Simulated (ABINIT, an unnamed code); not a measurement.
# MgO (P6_3mc): G0W0 with ABINIT, start to end

How does a plane-wave GW calculation on MgO (P6_3mc) run from the first input to the gap?

Program: ABINIT 10.8.3. Level of theory: PBEsol and many-body steps on it, plane waves. Results are calculated unless marked as measured.

## (1) The structure

Symmetry: P6_3mc, No. 186, hexagonal system. Conventional cell: a = 3.308 Å, b = 3.308 Å, c = 4.983 Å, α = 90.00°, β = 90.00°, γ = 120.00°. Nearest to Mg lie 4 O at 1.97 to 1.99 Å. O has 4 Mg at 1.97 to 1.99 Å nearest. Farther neighbours and most contacts between anions are not listed.

The cell and positions are those that the Materials Project relaxed with its own functionals (PBE, PBE+U or r2SCAN), kept fixed. This is not the form that MgO usually takes at ambient conditions.

## (2) Ground state

This step: ABINIT 10.8.3; DFT, PBEsol, plane waves, norm-conserving pseudopotentials.

The ground-state density comes first.

run.abi reads:

```
acell 3*1.0 Angstrom
rprim 
  3.307786986490 0.000000000027 0.000000000000
  -1.653893493269 2.864627560595 0.000000000000
  0.000000000000 0.000000000000 4.982881670000
ntypat 2
znucl 12 8
natom 4
typat 1 1 2 2
xred 
  0.333333333333 0.666666666667 0.002159740000
  0.666666666667 0.333333333333 0.502159740000
  0.333333333333 0.666666666667 0.402440260000
  0.666666666667 0.333333333333 0.902440260000
pp_dirpath "pseudos"
pseudos "Mg.upf, O.upf"
ecut 38
ngkpt 6 6 4
nshiftk 1
shiftk 0 0 0
kptopt 1
chksymbreak 0
nband 22
occopt 1
tolvrs 1e-10
nstep 60
prtwf 0
optforces 0
optstress 0
indata_prefix "in"
outdata_prefix "out"
tmpdata_prefix "tmp"
```

Command:

```console
$ OMP_NUM_THREADS=1 mpirun -n 4 abinit run.abi > log
```

Numbers of over 12 decimals in the logs are rounded to 6 here.

The log of the run:

```text
.Version 10.8.3 of ABINIT. v10.8.2 released Aug 2026.

 Symmetries : space group P6_3 m c (#186); Bravais hP (primitive hexag.)
================================================================================
 Values of the parameters that define the memory need of the present run
     intxc =       0    ionmov =       0      iscf =       7    lmnmax =       5
     lnmax =       5     mgfft =      54  mpssoang =       3    mqgrid =    3001
     natom =       4  nloc_mem =       1    nspden =       1   nspinor =       1
    nsppol =       1      nsym =      12    n1xccc =    2501    ntypat =       2
    occopt =       1   xclevel =       2
-    mband =          22        mffmem =           1         mkmem =           6
       mpw =        3588          nfft =       69984          nkpt =          21
================================================================================
  Rough estimation (10% accuracy) of disk space for files :
================================================================================

--------------------------------------------------------------------------------
------------- Echo of variables that govern the present computation ------------
--------------------------------------------------------------------------------
 -outvars: echo values of preprocessed input variables --------
            acell      1.8897261259E+00  1.8897261259E+00  1.8897261259E+00 Bohr

      chksymbreak           0
             ecut      3.80000000E+01 Hartree
-          fftalg         312

              ixc     -116133
              kpt      0.00000000E+00  0.00000000E+00  0.00000000E+00
                       1.66666667E-01  0.00000000E+00  0.00000000E+00
                       3.33333333E-01  0.00000000E+00  0.00000000E+00
                       5.00000000E-01  0.00000000E+00  0.00000000E+00
                       1.66666667E-01  1.66666667E-01  0.00000000E+00
                       3.33333333E-01  1.66666667E-01  0.00000000E+00
                       3.33333333E-01  3.33333333E-01  0.00000000E+00
                       0.00000000E+00  0.00000000E+00  2.50000000E-01
                       1.66666667E-01  0.00000000E+00  2.50000000E-01
   [... 10 further rows ...]
                       3.33333333E-01  1.66666667E-01  5.00000000E-01
                       3.33333333E-01  3.33333333E-01  5.00000000E-01
         kptrlatt        6    0    0      0    6    0      0    0    4
          kptrlen      3.75048689E+01
P           mkmem           6
            natom           4
            nband          22
            ngfft          36      36      54
             nkpt          21
            nstep          60
             nsym          12
           ntypat           2
              occ      2.000000  2.000000  2.000000  2.000000  2.000000  2.000000
                       2.000000  2.000000  2.000000  2.000000  2.000000  2.000000
                       2.000000  2.000000  2.000000  2.000000  0.000000  0.000000
                       0.000000  0.000000  0.000000  0.000000
        optforces           0
        optstress           0
            prtwf           0
            rprim      3.3077869865E+00  2.7000000000E-11  0.0000000000E+00
[...]
spgroup         186

           tolvrs      1.00000000E-10

             xred      3.3333333333E-01  6.6666666667E-01  2.1597400000E-03
[...]
znucl       12.00000    8.00000

================================================================================

 chkinp: Checking input parameters for consistency.

================================================================================
== DATASET  1 ==================================================================
-   mpi_nproc: 4, omp_nthreads: 1 (-1 if OMP is not activated)

--- !DatasetInfo
iteration_state: {dtset: 1, }
dimensions: {natom: 4, nkpt: 21, mband: 22, nsppol: 1, nspinor: 1, nspden: 1, mpw: 3588, }
cutoff_energies: {ecut:  38.0, pawecutdg:  -1.0, }
electrons: {nelect:   3.20000000E+01, charge:   0.00000000E+00, occopt:   1.00000000E+00, tsmear:   1.00000000E-02, }

 Real(R)+Recip(G) space primitive vectors, cartesian coordinates (Bohr,Bohr^-1):
 R(1)=  6.2508115  0.0000000  0.0000000  G(1)=  0.1599792  0.0923641  0.0000000
 R(2)= -3.1254057  5.4133615  0.0000000  G(2)=  0.0000000  0.1847281  0.0000000
 R(3)=  0.0000000  0.0000000  9.4162817  G(3)=  0.0000000  0.0000000  0.1061990
 Unit cell volume ucvol=  3.1862722E+02 bohr^3
 Angles (23,13,12)=  9.00000000E+01  9.00000000E+01  1.20000000E+02 degrees

 getcut: wavevector=  0.0000  0.0000  0.0000  ngfft=  36  36  54
         ecut(hartree)=     38.000   => boxcut(ratio)=   2.06660

--- Pseudopotential description ------------------------------------------------
- Mg Generated using ONCVPSP code by D. R. Hamann
- 12.00000  10.00000  180301                  znucl, zion, pspdat
12 -116133 1 -1 1510                          pspcod,pspxc,lmax,lloc,mmax
     nproj     2     2     0
  pspatm : epsatm=    9.18226799
         --- l  ekb(1:nproj) -->
[...]
pspatm: atomic psp has been read  and splines computed

- O Generated using ONCVPSP code by D. R. Hamann
-  8.00000   6.00000  180301                  znucl, zion, pspdat
12 -116133 2 -1 936                           pspcod,pspxc,lmax,lloc,mmax
     nproj     2     2     1
  pspatm : epsatm=    6.22910120
         --- l  ekb(1:nproj) -->
[...]
2   -1.335834
 pspatm: atomic psp has been read  and splines computed

   9.86327628E+02                                ecore*ucvol(ha*bohr**3)
--------------------------------------------------------------------------------

_setup2: Arith. and geom. avg. npw (full set) are    3564.771    3564.762

================================================================================

--- !BeginCycle
iteration_state: {dtset: 1, }
solver: {iscf: 7, nstep: 60, nline: 4, wfoptalg: 0, }
tolerances: {tolvrs: 1.00E-10, }

     iter   Etot(hartree)      deltaE(h)  residm     vres2
 ETOT  1  -151.45904139449    -1.515E+02 1.411E-01 8.507E+02
 ETOT  2  -151.45097332825     8.068E-03 1.166E-02 1.006E+03
 ETOT  3  -151.80292105416    -3.519E-01 1.010E-02 1.220E+01
 ETOT  4  -151.80654026092    -3.619E-03 1.328E-03 2.756E-01
 ETOT  5  -151.80656176708    -2.151E-05 5.158E-04 4.804E-02
 ETOT  6  -151.80657137005    -9.603E-06 3.499E-04 2.353E-03
 ETOT  7  -151.80657181473    -4.447E-07 1.015E-04 2.929E-05
 ETOT  8  -151.80657182419    -9.458E-09 1.247E-04 2.368E-06
 ETOT  9  -151.80657182455    -3.637E-10 2.645E-05 1.115E-07
 ETOT 10  -151.80657182458    -3.124E-11 4.217E-05 5.525E-10
 ETOT 11  -151.80657182458     1.791E-12 1.070E-05 2.856E-11

 At SCF step   11       vres2   =  2.86E-11 < tolvrs=  1.00E-10 =>converged.

--- !ResultsGS
iteration_state: {dtset: 1, }
comment   : Summary of ground state results
lattice_vectors:
- [  6.2508115,   0.0000000,   0.0000000, ]
- [ -3.1254057,   5.4133615,   0.0000000, ]
- [  0.0000000,   0.0000000,   9.4162817, ]
lattice_lengths: [   6.25081,    6.25081,    9.41628, ]
lattice_angles: [ 90.000,  90.000, 120.000, ] # degrees, (23, 13, 12)
lattice_volume:   3.1862722E+02
convergence: {deltae:  1.791E-12, res2:  2.856E-11, residm:  1.070E-05, diffor:  0.000E+00, }
etotal    :  -1.51806572E+02
entropy   :   0.00000000E+00
fermie    :   8.30057598E-02
cartesian_stress_tensor: null
pressure_GPa: null
xred      :
- [  3.3333E-01,   6.6667E-01,   2.1597E-03, Mg]
- [  6.6667E-01,   3.3333E-01,   5.0216E-01, Mg]
- [  3.3333E-01,   6.6667E-01,   4.0244E-01,  O]
- [  6.6667E-01,   3.3333E-01,   9.0244E-01,  O]
cartesian_forces: null
force_length_stats: {min: null, max: null, mean: null, }

 Integrated electronic density in atomic spheres:
 ------------------------------------------------
 Atom  Sphere_radius  Integrated_density
[...]
4        2.00000          6.26762334
================================================================================

 ----iterations are completed or convergence reached----

 Mean square residual over all n,k,spin=   57.487E-09; max=  10.704E-06
 reduced coordinates (array xred) for    4 atoms
       0.333333333333      0.666666666667      0.002159740000
       0.666666666667      0.333333333333      0.502159740000
       0.333333333333      0.666666666667      0.402440260000
       0.666666666667      0.333333333333      0.902440260000
 rms dE/dt=  0.0000E+00; max dE/dt=  0.0000E+00; dE/dt below (all hartree)
    1       0.000000000000      0.000000000000      0.000000000000
    2       0.000000000000      0.000000000000      0.000000000000
    3       0.000000000000      0.000000000000      0.000000000000
    4       0.000000000000      0.000000000000      0.000000000000

 cartesian coordinates (angstrom) at end:
    1     -1.6e-11     1.909752     0.010762
    2      1.653893     0.954876     2.502203
    3     -1.6e-11     1.909752     2.005312
    4      1.653893     0.954876     4.496753
 length scales=  1.889726125908  1.889726125908  1.889726125908 bohr
              =  1.000000000000  1.000000000000  1.000000000000 angstroms
 prteigrs : about to open file out_EIG
 Fermi (or HOMO) energy (hartree) =   0.08301   Average Vxc (hartree)=  -0.37585
 Eigenvalues (hartree) for nkpt=  21  k points:
 kpt#   1, nband= 22, wtk=  0.00694, kpt=  0.0000  0.0000  0.0000 (reduced coord)
  -2.54541   -2.54524   -1.33386   -1.33203   -1.33169   -1.33169   -1.33135   -1.33135
  -0.51013   -0.47903   -0.03885    0.05403    0.05403    0.06667    0.06667    0.08301
   0.20666    0.39239    0.45845    0.59763    0.59763    0.66826
 prteigrs : prtvol=0 or 1, do not print more k-points.

--- !EnergyTerms
iteration_state     : {dtset: 1, }
comment             : Components of total free energy in Hartree
kinetic             :  9.03335428210276E+01
hartree             :  4.94807355857032E+01
xc                  : -2.40310660687747E+01
Ewald energy        : -8.35302083942087E+01
psp_core            :  3.09555355590905E+00
local_psp           : -1.45572690320168E+02
non_local_psp       : -4.15824390040710E+01
total_energy        : -1.51806571824582E+02
total_energy_eV     : -4.13086726059697E+03
band_energy         : -2.77737050377900E+01

== END DATASET(S) ==============================================================
================================================================================

 -outvars: echo values of variables after computation  --------
           etotal     -1.5180657182E+02
            nband          22
             nkpt          21
          spgroup         186
 [... the other variables as echoed above ...]

 Calculation completed.
```

The job ended after 17 s (4 MPI ranks of Arm Neoverse V1, shared host; peak memory 0.31 GiB).

This step gave:

```
total energy               : -4130.8673 eV
gap                        : 3.365 eV
k of the valence top       : 0, 0, 0
k of the conduction bottom : 0, 0, 0
least direct gap           : 3.365 eV
```

The gap is direct, at Γ.

(Continued in part 2 of 3.)

[Paths, hosts, dates, memory and timing lines, banners, echoed tables and standing remarks are left out of the program output.]

[Logs are printed without paths, hosts, clocks, repeated set-up lines and the standing remarks that a program may print on its own settings, such as how far it seeks lower states.]

[Runs of the session that timed out or met a known fault of the program may be left out.]

[Hosts, paths, dates, database ids (printed as entryN), source tags and the programs' standing remarks are cut or masked in the printed files.]

[G0W0 gaps are taken among the corrected bands and points alone; a level outside them can change the order at an edge.]

[Where the unnamed code stands beside ABINIT at settings called matched, ABINIT's density can come from a denser mesh and the files from another edition; pairs whose starting gaps differed by over 0.03 eV were left out, so agreement reads better than it is.]
